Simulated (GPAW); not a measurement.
# Monolayer T-SnS2, strain -3 %: surface electronic structure, part 2 of 3

How far below the vacuum do the levels of monolayer T-SnS2, strain -3 % lie, and where along the normal do they sit? Spin–orbit coupling is left out of the bands unless a step names it.

GPAW 26.7.0; DFT, PBEsol, PAW datasets of GPAW, plane waves, scalar-relativistic.

So far, gap on the k-mesh (eV): step 2 (relaxing the atoms) 1.45.

## Step 3: Layer-resolved bands, DOS and potential

The main run: bands along the zone's path, the DOS and the planar potential.

run.py reads:

```python
import json
import numpy as np
from ase import Atoms
from ase.parallel import paropen
from gpaw import GPAW, PW, FermiDirac, Mixer, MixerDif, setup_paths

setup_paths.insert(0, '.')
atoms = Atoms(['S', 'Sn', 'S'],
              cell=[[3.52983, 0.0, 0.0], [-1.764915, 3.056922, 0.0], [0.0, 0.0, 17.934]],
              scaled_positions=[[0.333333, 0.666667, 0.584311], [-0.0, -0.0, 0.5], [0.666667, 0.333333, 0.415689]],
              pbc=(True, True, True))
params = dict(mode=PW(420),
              xc='PBEsol',
              kpts={'size': (12, 12, 1), 'gamma': True},
              occupations=FermiDirac(0.02),
              nbands=-8,
              maxiter=200,
              txt='gs.txt',
              mixer=Mixer(0.05, 8, 80))
atoms.calc = calc = GPAW(**params)
atoms.get_potential_energy()
ef = calc.get_fermi_level()
nk, ns = len(calc.get_ibz_k_points()), calc.get_number_of_spins()
out = dict(free=atoms.get_potential_energy(force_consistent=True), ef=ef, nel=calc.get_number_of_electrons(), cell=atoms.cell[:], frac=atoms.get_scaled_positions(wrap=False),
           eig=[[calc.get_eigenvalues(k, s) for k in range(nk)] for s in range(ns)], forces=atoms.get_forces(apply_constraint=False))
out['v'] = calc.get_electrostatic_potential().mean(axis=(0, 1))
out['site_potential'] = calc.get_atomic_electrostatic_potentials()
dos = calc.dos(shift_fermi_level=False)
e = ef + np.arange(-30, 12, 0.05)
out['e'], out['dos'] = e - ef, dos.raw_dos(e, width=0.12)
kpts = [[0.333333, 0.333333, 0.0], [0.316667, 0.316667, 0.0], [0.3, 0.3, 0.0], [0.283333, 0.283333, 0.0], ..., [0.35, 0.3, 0.0]]  # list cut here
bands = calc.fixed_density(kpts=kpts, symmetry='off', txt='bands.txt', convergence={'bands': -2})
out['band_e'] = [[bands.get_eigenvalues(k, s) for k in range(len(kpts))] for s in range(ns)]
bands.write('bands.gpw', mode='all')
with paropen('out.json', 'w') as f:
    json.dump(out, f, default=lambda a: a.tolist())
```

Launch:

```bash
$ gpaw-setup -f PBEsol S > setup.log
$ gpaw-setup -f PBEsol Sn > setup.log
$ OMP_NUM_THREADS=1 mpirun -n 2 gpaw python run.py > run.log
```

Numbers of over 12 decimals in the logs are rounded to 6 here.

Log:

```text
__  _  _
 | _ |_)|_||  |
 |__||  | ||/\| - 26.7.0

units:  Angstrom and eV
cores:  2
OpenMP: True

Versions:

Paths:
        _gpaw.cpython-312-x86_64-linux-gnu.so

Git-hashes:

OMP_NUM_THREADS: 1

Environment variables:
  GPAW_CPUPY:          False
  GPAW_DEBUG:          False
  GPAW_MPI_BACKEND:    cgpaw
  GPAW_MPI_OPTIONS:    None
  GPAW_NO_C_EXTENSION: False
  GPAW_NO_GPU_MPI:     False
  GPAW_TRACE:          False
  GPAW_USE_GPUS:       False

Input parameters:
  mode=PW(ecut=420.0),
  kpts=MonkhorstPack(size=(12, 12, 1), gamma=True),
  maxiter=200,
  mixer=Pulay(name='pulay', nmaxold=8, beta=0.05, weight=80, sigma=0.015, g_ss=None),
  nbands=-8,
  occupations=Occupations(name='fermi-dirac', width=0.02, fixmagmom=False),
  xc=XC(name='PBEsol')

Diagonalizing LCAO Hamiltonian
Converting LCAO to pw mode

         S

       Sn
            S

Atoms  # Å, Bohr magnetons
|   | symbol |         x |        y |         z |    initial magnetic moments |
|---|--------|-----------|----------|-----------|-----------------------------|
| 0 |      S | -0.000002 | 2.037949 | 10.479033 | ( 0.0000,  0.0000,  0.0000) |
| 1 |     Sn |  0.000000 | 0.000000 |  8.967000 | ( 0.0000,  0.0000,  0.0000) |
| 2 |      S |  1.764917 | 1.018973 |  7.454967 | ( 0.0000,  0.0000,  0.0000) |

Unit cell  # Å
| periodic |         x |        y |         z |   lengths |     angles |
|----------|-----------|----------|-----------|-----------|------------|
|      yes |  3.529830 | 0.000000 |  0.000000 |  3.529830 |  90.000000 |
|      yes | -1.764915 | 3.056922 |  0.000000 |  3.529830 |  90.000000 |
|      yes |  0.000000 | 0.000000 | 17.934000 | 17.934000 | 120.000004 |

Number of symmetries: 2
Symmetry operations  # r_c * U_cc + t_c -> r_c
|   | kind |            matrix            |
|---|------|------------------------------|
| 0 |  E   |  1, 0, 0,  0, 1, 0,  0, 0, 1 |
| 1 |  i   | -1, 0, 0,  0,-1, 0,  0, 0,-1 |

BZ-sampling:
  Number of BZ points: 144
  Number of IBZ points: 74

  Monkhorst-Pack size: [12, 12, 1]
  Monkhorst-Pack shift: [0.041667, 0.041667, 0.0]

K-points  # in reciprocal-cell coordinates
|     |                                coordinates |     weight |
|-----|--------------------------------------------|------------|
|   0 | ( -0.00000000,  -0.00000000,   0.00000000) | 0.00694444 |
|   1 | ( -0.00000000,   0.08333333,   0.00000000) | 0.01388889 |
|   2 | ( -0.00000000,   0.16666667,   0.00000000) | 0.01388889 |
|   3 | ( -0.00000000,   0.25000000,   0.00000000) | 0.01388889 |
|   4 | ( -0.00000000,   0.33333333,   0.00000000) | 0.01388889 |
|   5 | ( -0.00000000,   0.41666667,   0.00000000) | 0.01388889 |
|   6 | ( -0.00000000,   0.50000000,   0.00000000) | 0.00694444 |
|   7 | (  0.08333333,  -0.41666667,   0.00000000) | 0.01388889 |
|   8 | (  0.08333333,  -0.33333333,   0.00000000) | 0.01388889 |
|   9 | (  0.08333333,  -0.25000000,   0.00000000) | 0.01388889 |
| ... |                                            |            |
|  73 | (  0.50000000,   0.50000000,   0.00000000) | 0.00694444 |

Plane wave coefficients: 3816
Cutoff: 420.0 eV

Spin-components: 1 (collinear spins)
Bands:           21
Projectors:      16
Spin-degeneracy: 2
Datatype:        complex128

  Storage: CPU
  Wave functions: 93_811_872 bytes (46_905_936 per core)
  Projectors: 102_746_336 bytes (51_373_168 per core)

Parallelization:
  kpt:    2
  domain: 1
  band:   1

Density:
  Valence electrons: 26.0
  Components: 1
  Grid points: [18 18 90]
  Charge: 0.0  # |e|

Potential:
  Grid points: [18 18 90]

species:
  S:
    name:    Sulfur
    Z:       16.0
    valence: 6
    core:    10
    charge:  0.0  # [|e|]
    compensation charges:
      type: gauss
      rc: 0.24  # [Å]
      lmax: 2
    cutoffs:
      filter: 1.77  # [Å]
      core: 1.66  # [Å]
    projectors
    | kind |    occ | energy [eV] | rcut [Å] |
    |------|--------|-------------|----------|
    |   3s |  2.000 |     -17.192 |    0.974 |
    |   3p |  4.000 |      -6.978 |    0.979 |
    |    s |        |      10.020 |    0.974 |
    |    p |        |      20.234 |    0.979 |
    |    d |        |       0.000 |    0.900 |

    Using partial waves for S as LCAO basis

  Sn:
    name:    Tin
    Z:       50.0
    valence: 14
    core:    36
    charge:  0.0  # [|e|]
    compensation charges:
      type: gauss
      rc: 0.38  # [Å]
      lmax: 2
    cutoffs:
      filter: 2.23  # [Å]
      core: 2.35  # [Å]
    projectors
    | kind |    occ | energy [eV] | rcut [Å] |
    |------|--------|-------------|----------|
    |   5s |  2.000 |     -10.584 |    1.201 |
    |   5p |  2.000 |      -3.711 |    1.270 |
    |   4d | 10.000 |     -25.798 |    1.185 |
    |    s |        |      16.628 |    1.201 |
    |    p |        |      23.501 |    1.270 |
    |    d |        |       1.413 |    1.185 |

    Using partial waves for Sn as LCAO basis

Reference energy: -189616.302005  # eV

eigensolver:
  PPCG
  Converge bands: occupied
  niter=2

density mixing:
  Pulay-Mixer
  Linear mixing parameters: 0.05
  Old densities: 8
  Fourier metric: weight=80, sigma=0.015

occupation numbers:
  Fermi-Dirac:
    width: 0.0200  # eV

poisson solver:
  ecut: 3360.0  # eV

xc functional:
  name: PBEsol with 2 nearest neighbor stencil

Initialization done in: 3.366 s

convergence criteria:
- Maximum [total energy] change in last 3 cyles: 0.0005 eV / valence electron
- Maximum integral of absolute [dens]ity change: 0.0001 electrons / valence electron
- Maximum integral of absolute [eigenst]ate change: 4e-08 eV^2 / valence electron
maximum number of iterations: 200

SCF iterations
|iter     |     time |      energy | eigst |  dens |
|---------|----------|-------------|-------|-------|
|iter:   1|          |  -14.685234 | +0.20 |       |
|iter:   2|          |  -14.620560 | -1.46 | -1.16 |
|iter:   3|          |  -14.329358 | -1.91 | -1.21 |
|iter:   4|          |  -14.294063 | -2.43 | -1.45 |
|iter:   5|          |  -14.276576 | -2.56 | -1.60 |
|iter:   6|          |  -14.286504 | -2.75 | -1.93 |
|iter:   7|          |  -14.272840 | -3.08 | -2.04 |
|iter:   8|          |  -14.272888 | -4.57 | -2.99 |
|iter:   9|          |  -14.272889c| -4.96 | -3.02 |
|iter:  10|          |  -14.272849c| -5.46 | -3.19 |
|iter:  11|          |  -14.272853c| -6.36 | -3.78 |
|iter:  12|          |  -14.272853c| -7.36 | -4.20c|
|iter:  13|          |  -14.272853c| -7.74c| -4.33c|

Converged in 13 steps
SCF loop duration: 57.473 s (4.421 s/step)
Energy contributions relative to reference atoms: (reference = -189616.302005)

Energy contributions:
  Kinetic:          25.941220
  Coulomb:         -23.179984
  Zero:              0.039651
  External:          0.000000
  Xc:              -17.073740
  Entropy:          -0.000000
  Spinorbit:         0.000000
  ----------------------------
  Free energy:     -14.272853
  Extrapolated:    -14.272853

dipole moment: (-5.878677, -10.182166, 0.000014)  # |e|*Ang

Fermi level: -1.751
Eigenvalues  # (at kpt = [-0.000, -0.000, 0.000])
| band index |      eig [eV] | occ [0-2] |
|------------|---------------|-----------|
|          0 |       -23.480 |     2.000 |
|        ... |               |           |
|          5 |       -16.683 |     2.000 |
|          6 |       -14.809 |     2.000 |
|          7 |        -8.053 |     2.000 |
|          8 |        -4.022 |     2.000 |
|          9 |        -3.037 |     2.000 |
|         10 |        -3.037 |     2.000 |
|         11 |        -2.618 |     2.000 |
|         12 |        -2.618 |     2.000 |
|         13 |         0.173 |     0.000 |
|         14 |         1.382 |     0.000 |
|         15 |         3.018 |     0.000 |
|         16 |         3.018 |     0.000 |
|         17 |         3.518 |     0.000 |
|         18 |         3.664 |     0.000 |
|         19 |         4.551 |     0.000 |
|         20 |         5.850 |     0.000 |

Gap: 1.431 eV
Transition (v -> c):
  (s=0, k=11, n=12, [0.08, -0.08, 0.00]) -> (s=0, k=6, n=13, [-0.00, 0.50, 0.00])
Direct/indirect transitions are different
Direct gap: 1.821 eV
Transition at: (s=0, k=73, n=12, [0.50, 0.50, 0.00])

Forces  # eV/Ang
|        x |        y |        z |
|----------|----------|----------|
|  0.00001 | -0.00000 |  0.02001 |  # S    0
|  0.00000 |  0.00000 |  0.00000 |  # Sn   1
| -0.00001 |  0.00000 | -0.02001 |  # S    2

Force computation time: 0.259  # s

timing:  # [seconds]
  Total:  103.639  # ━━━━━━━━━━━━━━━━━━━━━━━━━━━━━━━━━━━━━━━━━━━━━━━━━━━━━━━━
  Init:     2.832  # ━╸
  SCF:     57.473  # ━━━━━━━━━━━━━━━━━━━━━━━━━━━━━━━
  Forces:   0.259  #

Max RSS: 345.375  # MiB
```

Run time: 1.8 min. Hardware: 2 MPI ranks of Intel Xeon at 2.80GHz (Skylake/Cascade Lake), shared host; 3.4 min of CPU time.

This step gave:

- free energy: -14.27 eV
- Fermi energy: -1.751 eV
- gap on the k-mesh: 1.431 eV
- ionisation potential, upper face: 6.462 eV
- upper vacuum level less the lowest empty level (Kohn–Sham affinity): 5.031 eV
- ionisation potential, lower face: 6.462 eV

A(k,E), total over k along the path and E. Zero: valence-band maximum.

Ten even steps from '_' (0.03 eV⁻¹) to '@' (3.43 eV⁻¹), each cell a mean:
```
++++==----==****++--==**####++==--....::----==++==--==++++++
__..............--++--......::----------::::....::--..______
__________________..--::..::--::..........::::::::__________
__________________..__::--::..______________________________
________....::--------......::----..________________________
::::::--::::..______..::--::..__..::::______________..::::::
....________________________________..::::..______::::......
________________________________________..::------..________
____________________________________________________________
__________________....::----::::......______________________
______........::==****%%@@%%++------------------::..________
====--------++**==--++**==++##**----------========**++======
----------========##**------++**##**--::............::------
______..::--....====..______..--::--====--::::::....________
____..--::....==--______________::..::--====++++**==--..____
..::--::::--++--__________________::..__________..::----::..
**++==------::______________________::..____________..--==**
======--::..__________________________::::..________..--====
________________________________________..::--------::..____
____________..::------------------::..______________________
________..::::..____________________::::..__________________
____..::::______________________________::::......__________
```
Columns: k along the path (Å⁻¹) from 0 to 2.81; rows upwards: E (eV) from -6.88 to 5.79.

A(k,E), top over k along the path and E. Zero: valence-band maximum.

Ten even steps from '_' (0.01 eV⁻¹) to '@' (1.21 eV⁻¹), each cell a mean:
```
====--::::--==++--::::--==------::....::::----==--::--======
____........__..::--::..__....::::::::::::......::::..______
____________________::......::....______....::::..__________
______________________......________________________________
__________....::::::::..__..::::::..________________________
::::::::::....________..::..______....________________..::::
..____________________________________::..________..::......
________________________________________..::::::::..________
____________________________________________________________
__________________....::----::::......______________________
______........::==****%%@@%%++--------------------..________
====--------++**==--++++==++****--::--------======**++======
----------====----****------++++##++--..............::------
______..::--....----..______..::::--==--::::::....__________
____..::::__..----______________::..::----======++==::..____
..::--....::==::__________________::..____________::----::..
++==--::::--..______________________::..____________..::==++
------::::____________________________..::..________..::----
__________________________________________::::::::::::..____
____________..::::::::::::::::::::::..______________________
__________....______________________....____________________
______....______________________________....________________
```
Columns: k along the path (Å⁻¹) from 0 to 2.81; rows upwards: E (eV) from -6.88 to 5.79.

A(k,E), middle over k along the path and E. Zero: valence-band maximum.

Ten even steps from '0' (0.01 eV⁻¹) to '9' (0.99 eV⁻¹), each cell a mean:
```
765445775369997431123334335777
111221113542123322222111221111
000000000122123211011122100000
000000001101221000000000000000
000012333331112331000000000000
233332100012321012310000001222
110000000000000000132100023111
000000000000000000001333310000
000000000000000000000000000000
000000000000100000000000000000
000000001123332100000000000000
221111121133123321112222222222
111111212442123343210000000111
000011003200000211232221100000
000110132000000021122344542000
012123420000000002100000023210
443333100000000000210000001334
433220000000000000022100001234
000000000000000000000122222100
000000233333333333200000000000
000013210000000001231000000000
002431000000000000013321111000
```
Columns: k along the path (Å⁻¹) from 0 to 2.81; rows upwards: E (eV) from -6.88 to 5.79.

(Continued in part 3 of 3.)

[Logs are printed without paths, hosts, clocks, repeated set-up lines and the standing remarks that a program may print on its own settings, such as how far it seeks lower states.]

[Hosts, paths, dates, database ids (printed as entryN), source tags and the programs' standing remarks are cut or masked in the printed files.]

[Maps of the electrostatic potential energy from the unnamed code leave out the sawtooth potential of an applied field or a dipole correction, so their vacuum need not be flat; work functions include it.]
